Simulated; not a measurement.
**Bands by layer and vacuum level of monolayer T-MgI2, strain +2 %**

Wanted: the bands by layer, the work function or ionisation potential, and valence spectra of monolayer T-MgI2, strain +2 %. Spin–orbit coupling is left out of the bands unless a step names it.

Calculated with an electronic-structure code; DFT, PBEsol, plane-wave PAW, scalar-relativistic; PAW set soft_1.

### Step 1. The starting structure

The cell holds 3 atoms: 2 I and 1 Mg. Its edges and angles: a = 4.223 Å, b = 4.223 Å, c = 18.440 Å, α = 90.0°, β = 90.0°, γ = 120.0°. It derives from MgI2. How the cell was made: sheets cut from a layered crystal; 1 sheet; biaxial strain (%): 2. Regions: L1, 1 atom (1 I); L2, 1 atom (1 Mg); L3, 1 atom (1 I). Vacuum lies along c.

### Step 2. Relaxing the atoms

The cut or typed positions aren't at rest, and spectra shift with geometry, so the relaxation comes first. A dispersion term is on.

Input file input.yaml:

```yaml
crystal:
  lattice:
    - [4.2228, 0.0, 0.0]
    - [-2.1114, 3.6570520754, 0.0]
    - [0.0, 0.0, 18.44]
  atoms:
    - { symbol: I, position: [0.333333333, 0.666666667, 0.593275488] }
    - { symbol: Mg, position: [0.0, 0.0, 0.5] }
    - { symbol: I, position: [0.666666667, 0.333333333, 0.406724512] }
kpoints:
  mp_grid: { grid: [6, 6, 1] }
scf:
  occupations: { method: fermi_dirac, width: 0.02 }
  n_extra_bands: 8
hamiltonian:
  xc: pbesol
  pseudopotentials: { kind: paw, paw: { folder: soft_1 }, xc_functional: pbe }
  dispersion: d3bj
output:
  forces: true
  write_potential: true
  volumetric_format: []
relax:
  f_tol: 0.03
  max_steps: 45
```

Run with:

```
$ dft run input.yaml --threads 4 --pin off --max-ram 11264MiB --backend cpu --events-out ev --progress --plain --runs-dir out
```

Numbers of over 12 decimals in the logs are rounded to 6 here.

What it wrote:

```text
scf.n_extra_bands = 8 over 22 filled bands (N_el = 44.0): the run solves 30 bands
Engine: dft, x86_64-unknown-linux-gnu
Pseudopotentials: kind: paw
Pseudopotential: I, paw, valence charge 17, recommended cutoff 420 eV (normal), soft_1/I.paw
Pseudopotential: Mg, paw, valence charge 10, recommended cutoff 420 eV (normal), soft_1/Mg.paw
Functional definition: PBEsol
  exchange = pbesol_x
  correlation = pbesol_c
Crystal: 3 atoms, lattice volume = 284.769 Å³
Basis set: ecut = 420 eV, 5503 PW (Γ), exchange–correlation on 60×60×250 points (8 copies of the dense FFT grid, shifted against one another)
Bands: 30, of which v1, the nominal top of the filled ones, is band 22 counted from 1 (21 counted from 0)
Symmetry: 12 space group operations
Space group: P-3m1 (ITA 164), of the structure as read, at distance tolerance 6.6e-5 Å
k-points: 7 of 36
Non-local potential: I, projectors of the file, l = 0: 2, l = 1: 2, l = 2: 2, l = 3: 1
Non-local potential: Mg, projectors of the file, l = 0: 3, l = 1: 2, l = 2: 1
PAW form: soft (Blöchl's): semilocal exchange-correlation on the pseudo side does not see the compensation charge
PAW frozen core: I, regenerated for the run's functional, and the local potential with it (the file was generated under x = pbe(κ = 0.804, μ = 0.219515), c = pbe(β = 0.066725))
PAW frozen core: Mg, regenerated for the run's functional, and the local potential with it (the file was generated under x = pbe(κ = 0.804, μ = 0.219515), c = pbe(β = 0.066725))
PAW one-centre angular grid: I, 590 points (default); XC on 64 Gauss nodes
PAW one-centre angular grid: Mg, 110 points (default); XC on 64 Gauss nodes
Initial density: superposition of atomic densities (neutral atoms: chi_scale 0, normalization atom)
Initial wavefunctions: pseudopotential atomic-orbital guess
Functional: x = pbesol(κ = 0.804, μ = 0.123457), c = pbesol(β = 0.046)
iter 1 solved again at ethr=1.56e-3 eV; its pass at ethr=3.10e-3 eV (dr2=6.87e-1 eV) is discarded
SCF iter   1: F=—  HF=-16780.691741 eV  |F-HF|=—  |Δ(HF+E_count)|=         —  Δρ=1.01e-2  dr2=6.33e-1  ethr=1.56e-3  ⟨swp⟩=1.4  Hψ=1508  notcnv=0
preconditioner: auto → Resta (q_TF=auto, 1.999 Å⁻¹)  ε∞=1.7  [insulator: Δε(μ)=3.945 eV  Ē_g=10.824 eV  σ=0.020 eV  W_gap=1.00  n_scr=40 (ndim 8)  ℏωp=8.8 eV  f_vac=0.618  D(μ)=0.00/eV (n_scr^D=0)  ε∞_Penn≈1.7  vacuum switching on, ρ_ref=8.5e-3 e/Å³]
SCF iter   2: F=—  HF=-16780.520864 eV  |F-HF|=—  |Δ(HF+E_count)|=   1.71e-1  Δρ=4.88e-3  dr2=9.75e-2  ethr=1.44e-3  ⟨swp⟩=3.0  Hψ=338  notcnv=0
SCF iter   3: F=—  HF=-16780.504268 eV  |F-HF|=—  |Δ(HF+E_count)|=   1.66e-2  Δρ=1.70e-3  dr2=1.60e-2  ethr=2.22e-4  ⟨swp⟩=3.6  Hψ=363  notcnv=0
SCF iter   4: F=—  HF=-16780.501871 eV  |F-HF|=—  |Δ(HF+E_count)|=   2.40e-3  Δρ=5.80e-4  dr2=9.64e-4  ethr=3.63e-5  ⟨swp⟩=4.7  Hψ=424  notcnv=0
SCF iter   5: F=—  HF=-16780.501902 eV  |F-HF|=—  |Δ(HF+E_count)|=   3.10e-5  Δρ=1.26e-4  dr2=2.70e-5  ethr=2.19e-6  ⟨swp⟩=2.0  Hψ=248  notcnv=0
SCF iter   6: F=-16780.501917 eV  HF=-16780.501917 eV  |F-HF|=4.62e-7  |Δ(HF+E_count)|=   1.42e-5  Δρ=1.83e-5  dr2=5.40e-7  ethr=5.11e-8  ⟨swp⟩=12.0  Hψ=1710  notcnv=0
SCF 1 converged in 6 iterations: F = -16780.501917 eV  dr2 = 5.40e-7
  greatest PAW one-centre occupation: 1.000 electrons in one spin orbital (limit 2), on the Mg atom at site 1 (counted from 0), in its partial waves of l = 0
relax step   1: F+E_penalty+E_count = -16780.50191711 eV  Δ(F+E_penalty+E_count) = +0.000e0 eV  max|allowed force component| = 4.236e-1 eV/Å  Δτ_max = 0.0000 Å  (6 SCF iters, dr2 threshold 2.25e-5 eV, accepted)
Initial density: handed on by an earlier stage of this run
Initial wavefunctions: those handed on with the density
iter 1 solved again at ethr=4.38e-5 eV; its pass at ethr=3.10e-3 eV (dr2=1.93e-2 eV) is discarded
SCF iter   1: F=—  HF=-16780.541310 eV  |F-HF|=—  |Δ(HF+E_count)|=         —  Δρ=2.62e-3  dr2=3.47e-2  ethr=4.38e-5  ⟨swp⟩=3.0  Hψ=1006  notcnv=0  defer=22
eigensolver tolerance schedule calibrated: the retry pair's looser diagonalisation under-reported the residual by θ = 0.44 (0.24/decade); ethr = c·dr2/N_el runs at the constant in force after the calibration composes with the one it found (an armed cap, an earlier calibration), c = 1.7e-2
preconditioner: auto → Resta (q_TF=auto, 1.999 Å⁻¹)  ε∞=1.7  [insulator: Δε(μ)=3.695 eV  Ē_g=10.768 eV  σ=0.020 eV  W_gap=1.00  n_scr=40 (ndim 8)  ℏωp=8.8 eV  f_vac=0.639  D(μ)=0.00/eV (n_scr^D=0)  ε∞_Penn≈1.7  vacuum switching on, ρ_ref=8.4e-3 e/Å³]
SCF iter   2: F=—  HF=-16780.533070 eV  |F-HF|=—  |Δ(HF+E_count)|=   8.24e-3  Δρ=1.08e-3  dr2=3.44e-3  ethr=1.36e-5  ⟨swp⟩=4.0  Hψ=445  notcnv=0  defer=22
SCF iter   3: F=—  HF=-16780.532430 eV  |F-HF|=—  |Δ(HF+E_count)|=   6.40e-4  Δρ=5.33e-4  dr2=7.15e-4  ethr=1.35e-6  ⟨swp⟩=2.1  Hψ=382  notcnv=0  defer=22
SCF iter   4: F=—  HF=-16780.532340 eV  |F-HF|=—  |Δ(HF+E_count)|=   9.01e-5  Δρ=6.21e-5  dr2=1.19e-5  ethr=2.81e-7  ⟨swp⟩=3.0  Hψ=408  notcnv=0  defer=22
SCF iter   5: F=-16780.532344 eV  HF=-16780.532344 eV  |F-HF|=2.46e-7  |Δ(HF+E_count)|=   4.14e-6  Δρ=1.12e-5  dr2=3.60e-7  ethr=4.41e-9  ⟨swp⟩=11.7  Hψ=1425  notcnv=0
SCF 2 converged in 5 iterations: F = -16780.532344 eV  dr2 = 3.60e-7
  Residual-converged pass: ⟨swp⟩=1.0  Hψ=238  notcnv=0  max |occ|·‖R‖ = 6.9e-9 eV (tolerance 1.0e-8 eV)  dr2=3.60e-7  dr2_onsite=6.38e-8  max |Δocc| = 0.0e0
relax step   2: F+E_penalty+E_count = -16780.53234417 eV  Δ(F+E_penalty+E_count) = -3.043e-2 eV  max|allowed force component| = 2.342e-1 eV/Å  Δτ_max = 0.1417 Å  (5 SCF iters, dr2 threshold 1.12e-5 eV, accepted)
SCF iter   1: F=—  HF=-16780.543505 eV  |F-HF|=—  |Δ(HF+E_count)|=         —  Δρ=7.03e-4  dr2=2.26e-3  ethr=6.01e-5  ⟨swp⟩=6.0  Hψ=640  notcnv=0  defer=21
preconditioner: auto → Resta (q_TF=auto, 1.999 Å⁻¹)  ε∞=1.7  [insulator: Δε(μ)=3.718 eV  Ē_g=10.715 eV  σ=0.020 eV  W_gap=1.00  n_scr=40 (ndim 8)  ℏωp=8.8 eV  f_vac=0.634  D(μ)=0.00/eV (n_scr^D=0)  ε∞_Penn≈1.7  vacuum switching on, ρ_ref=8.3e-3 e/Å³]
SCF iter   2: F=—  HF=-16780.542921 eV  |F-HF|=—  |Δ(HF+E_count)|=   5.84e-4  Δρ=3.10e-4  dr2=2.41e-4  ethr=5.13e-6  ⟨swp⟩=2.4  Hψ=341  notcnv=0  defer=21
SCF iter   3: F=—  HF=-16780.542886 eV  |F-HF|=—  |Δ(HF+E_count)|=   3.46e-5  Δρ=1.48e-4  dr2=5.15e-5  ethr=5.48e-7  ⟨swp⟩=2.0  Hψ=228  notcnv=0  defer=21
SCF iter   4: F=-16780.542883 eV  HF=-16780.542883 eV  |F-HF|=2.25e-7  |Δ(HF+E_count)|=   3.21e-6  Δρ=1.80e-5  dr2=1.01e-6  ethr=7.79e-9  ⟨swp⟩=10.6  Hψ=1578  notcnv=0
SCF 3 converged in 4 iterations: F = -16780.542883 eV  dr2 = 1.01e-6
relax step   3: F+E_penalty+E_count = -16780.54288305 eV  Δ(F+E_penalty+E_count) = -1.054e-2 eV  max|allowed force component| = 3.693e-2 eV/Å  Δτ_max = 0.0392 Å  (4 SCF iters, dr2 threshold 3.43e-6 eV, accepted)
SCF iter   1: F=—  HF=-16780.543326 eV  |F-HF|=—  |Δ(HF+E_count)|=         —  Δρ=1.38e-4  dr2=8.90e-5  ethr=1.84e-6  ⟨swp⟩=4.0  Hψ=514  notcnv=0  defer=21
preconditioner: auto → Resta (q_TF=auto, 1.999 Å⁻¹)  ε∞=1.7  [insulator: Δε(μ)=3.695 eV  Ē_g=10.704 eV  σ=0.020 eV  W_gap=1.00  n_scr=40 (ndim 8)  ℏωp=8.8 eV  f_vac=0.634  D(μ)=0.00/eV (n_scr^D=0)  ε∞_Penn≈1.7  vacuum switching on, ρ_ref=8.3e-3 e/Å³]
SCF iter   2: F=—  HF=-16780.543167 eV  |F-HF|=—  |Δ(HF+E_count)|=   1.59e-4  Δρ=6.24e-5  dr2=1.13e-5  ethr=2.02e-7  ⟨swp⟩=2.0  Hψ=295  notcnv=0  defer=21
SCF iter   3: F=—  HF=-16780.543166 eV  |F-HF|=—  |Δ(HF+E_count)|=   1.12e-6  Δρ=3.05e-5  dr2=2.49e-6  ethr=2.56e-8  ⟨swp⟩=2.0  Hψ=231  notcnv=0  defer=21
SCF iter   4: F=-16780.543166 eV  HF=-16780.543166 eV  |F-HF|=2.88e-8  |Δ(HF+E_count)|=   6.69e-8  Δρ=3.73e-6  dr2=4.27e-8  ethr=2.27e-10  ⟨swp⟩=9.0  Hψ=1385  notcnv=0
SCF 4 converged in 4 iterations: F = -16780.543166 eV  dr2 = 4.27e-8
relax step   4: F+E_penalty+E_count = -16780.54316612 eV  Δ(F+E_penalty+E_count) = -2.831e-4 eV  max|allowed force component| = 1.147e-3 eV/Å  Δτ_max = 0.0074 Å  (4 SCF iters, accepted)
NSCF: frozen V_eff on 7 k-points
the band table was solved once a step of the walk had ended and its energy, with any forces and stress, was formed, with the checks that follow a solve (1446 applications of the Hamiltonian). They found nothing against the state; the energy, forces and stress were not computed again (output.eigenvalues in the input reference)
WARN: The output density's exchange-correlation potential varies sharply where the density is thin. Do not read a vacuum level from v_tot or v_xc, or from such a field of the output density. On a cell that repeats whose density bears no net charge and no dipole along the vacuum's axis use v_es (v_loc + v_h of the components); under efield.dipole_correction with no amplitude use v_es + v_field, which holds any externa [...]
SCF converged after 4 iterations
Free energy (F): -16780.543166 eV
Harris-Foulkes:  -16780.543166 eV  (|F-HF|=2.88e-8)
Internal energy: -16780.543166 eV  (E = F + TS)
E sigma→0 (E₀):  -16780.543166 eV
Fermi energy:    -0.679660 eV
--- Per-component energies (eV) ---
  E_band       = -1438.563203
  E_kinetic    = 389.300834
  E_local      = -23774.449018  (includes V_loc(G=0)·N_el)
  E_nonlocal   = 432.213197
  E_hartree    = 11237.284238
  E_xc         = -240.348262
  E_vxc        = -255.436344  (∫ρ·V_xc dr)
  E_paw        = -9699.826430  (= ΣΔE_a)
  E_vpaw       = -704.744824  (= ΣTr[D̂ρ^β])
  E_aug_tail   = -0.005072  (compensation charges beyond the density's cutoff)
  E_ewald      = 4874.967569
  E_disp       = -0.563355  (pairwise vdW)
  E_core_change = 0.883134  (= ΣΔE_core)
  E_smearing   = -0.000000  (= −TS)
  E_closure    = 0.000000  (closes the sum)
  Σ components = -16780.543166   (vs F -16780.543166, Δ=0.00e0)
--- Forces (eV/Å), atoms counted from 1 ---
  atom   1  I      0.00000000     0.00000000     0.00114698
  atom   2  Mg     0.00000000     0.00000000     0.00000000
  atom   3  I      0.00000000    -0.00000000    -0.00114698
  max |Σ_I F_I| component: 2.17e-19 eV/Å
--- Band table (eV; the first three rows and the last of 7) ---
  k-point 0: bands = [... 18 lower, -2.8323, -2.8323, -2.5229, -2.5229, 1.4865, 2.2666, 3.6877, 3.7881, ... 4 higher]
  k-point 1: bands = [... 18 lower, -3.2260, -3.1193, -2.8222, -2.5815, 2.1399, 2.9206, 3.6292, 3.8167, ... 4 higher]
  k-point 2: bands = [... 18 lower, -3.8350, -3.5290, -2.8956, -2.7881, 1.5697, 3.0237, 3.6643, 4.6445, ... 4 higher]
  k-point 6: bands = [... 18 lower, -4.8605, -4.2698, -3.1009, -3.1009, 2.0973, 4.1980, 4.1980, 5.3044, ... 4 higher]
--- Relaxed structure (4 steps of the walk, 4 accepted, 0 SCFs on fresh bases) ---
  F+E_penalty+E_count = -16780.54316612 eV   max|allowed force component| = 1.147e-3 eV/Å
  atoms:
    - { symbol: I, position: [0.333333, 0.666667, 0.588115] }
    - { symbol: Mg, position: [0, 0, 0.5] }
    - { symbol: I, position: [0.666667, 0.333333, 0.411885] }
```

Elapsed: 9.2 s, on 4 threads of Intel Xeon at 2.50GHz (Skylake/Cascade Lake), shared host; peak memory 0.58 GiB.

Step by step:

```tsv
step	energy less that of the first step (eV)	largest force component (eV/Å)
1	0.0000	0.4236
2	-0.0304	0.2342
3	-0.0410	0.0369
4	-0.0412	0.0011
```

Forces are held to the 12 operations that the run works with; a distortion that breaks them can't arise in this run.

The atoms that moved most (Å):

```tsv
atom	dx	dy	dz	length
I3	0.000	0.000	0.095	0.095
I1	0.000	0.000	-0.095	0.095
```

Final coordinates:

```xyz
3
Lattice="4.2228 0.0000 0.0000 -2.1114 3.6571 0.0000 0.0000 0.0000 18.4400" Properties=species:S:1:pos:R:3
I     0.0000    2.4380   10.8448
Mg    0.0000    0.0000    9.2200
I     2.1114    1.2190    7.5952
```

This step gave:

| Item | Value |
| --- | --- |
| free energy | -16780.5432 eV |
| Fermi energy | -0.6797 eV |
| symmetry operations | 12 |
| gap on the k-mesh | 3.692 eV |
| ionisation potential, upper face | 6.574 eV |
| upper vacuum level less the lowest empty level (Kohn–Sham affinity) | 2.882 eV |
| ionisation potential, lower face | 6.574 eV |

The relaxation ends 14 meV an atom lower, with a largest force component of 0.0011 eV/Å.

(Part 1 of 2 ends here.)

[Logs are printed without paths, hosts, clocks, repeated set-up lines and the standing remarks that a program may print on its own settings, such as how far it seeks lower states.]

[Hosts, paths, dates, database ids (printed as entryN), source tags and the programs' standing remarks are cut or masked in the printed files.]

[Maps of the electrostatic potential energy from the program leave out the sawtooth potential of an applied field or a dipole correction, so their vacuum need not be flat; work functions include it.]
